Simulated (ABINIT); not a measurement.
Two runs on La2O3 (P-3m1).

The structure is trigonal, space group P-3m1 (No. 164). The conventional cell has a = 3.931 Å, b = 3.931 Å, c = 6.112 Å, α = 90.00°, β = 90.00°, γ = 120.00°. Nearest to La lie 7 O at 2.36 to 2.72 Å. O has 4 La at 2.36 to 2.44 Å nearest. Nearest to O lie 6 La at 2.72 Å. Farther neighbours and most contacts between anions are not listed.

```cif
data_structure
_symmetry_space_group_name_H-M 'P 1'
_symmetry_Int_Tables_number 1
_cell_length_a 3.9308
_cell_length_b 3.9308
_cell_length_c 6.1120
_cell_angle_alpha 90.000
_cell_angle_beta 90.000
_cell_angle_gamma 120.000
_cell_volume 81.78
loop_
_atom_site_label
_atom_site_type_symbol
_atom_site_fract_x
_atom_site_fract_y
_atom_site_fract_z
_atom_site_occupancy
La1 La 0.66667 0.33333 0.75376 1
La2 La 0.33333 0.66667 0.24624 1
O3 O 0.66667 0.33333 0.35411 1
O4 O 0.33333 0.66667 0.64589 1
O5 O 0.00000 0.00000 0.00000 1
```

The cell and positions are those that the Materials Project relaxed with its own functionals (PBE, PBE+U or r2SCAN), kept fixed. Spin-orbit coupling is left out unless a run names it.

The first (ABINIT, G0W0 on PBE, norm-conserving files, 3×3×2 mesh, 147 bands, screening to 106.1 eV, Godby-Needs plasmon pole) moved the gap on the mesh from 3.94 eV to 5.11 eV.

Q: What gap does the second give (ABINIT, G0W0 on PBE, norm-conserving files, 3×3×2 mesh, 147 bands, screening to 106.1 eV, contour deformation)?

5.14 eV, that is +0.03 eV from the first. These two treatments agree here; that need not hold for other pole counts or grids.

A denser mesh or path gives a starting gap of 3.85 eV: the GW mesh misses a band edge, so its gaps are not the fundamental one.

The 3×3×2 mesh is coarse for this cell, which bears on the long-range parts of exchange and screening.

Measured cost of this study's runs, whether or not they are used above (ABINIT, PBE, La2O3, 5 atoms, cutoff 50 Ha), on shared hosts:

| run | k-mesh | bands | screening cutoff | frequencies | hardware | wall time |
| --- | --- | --- | --- | --- | --- | --- |
| SCF | 6×6×4 | – | – | – | 8 MPI ranks of Arm Neoverse V2 | 75 s |
| states at fixed density | 3×3×2 | 161 | – | – | 6 MPI ranks of Arm Neoverse V2 | 51 s |
| screening | 3×3×2 | 147 | 3.9 Ha | plasmon pole | 8 MPI ranks of Arm Neoverse V2 | 25 s |
| G0W0 self-energy | 3×3×2 | 147 | 3.9 Ha | plasmon pole | 8 MPI ranks of Arm Neoverse V2 | 30 s |
| screening | 3×3×2 | 147 | 3.9 Ha | – | 8 MPI ranks of Arm Neoverse V2 | 28 s |
| G0W0 self-energy | 3×3×2 | 147 | 3.9 Ha | contour deformation | 8 MPI ranks of Arm Neoverse V2 | 21 s |

Each time is that of one step. Some steps read the files of earlier runs, which need not all be listed here.

[Paths, hosts, dates, memory and timing lines, banners, echoed tables and standing remarks are left out of the program output.]

[Logs are printed without paths, hosts, clocks, repeated set-up lines and the standing remarks that a program may print on its own settings, such as how far it seeks lower states.]

[Runs of the session that timed out or met a known fault of the program may be left out.]

[Hosts, paths, dates, database ids (printed as entryN), source tags and the programs' standing remarks are cut or masked in the printed files.]

[G0W0 gaps are taken among the corrected bands and points alone; a level outside them can change the order at an edge.]

[Where the unnamed code stands beside ABINIT at settings called matched, ABINIT's density can come from a denser mesh and the files from another edition; pairs whose starting gaps differed by over 0.03 eV were left out, so agreement reads better than it is.]
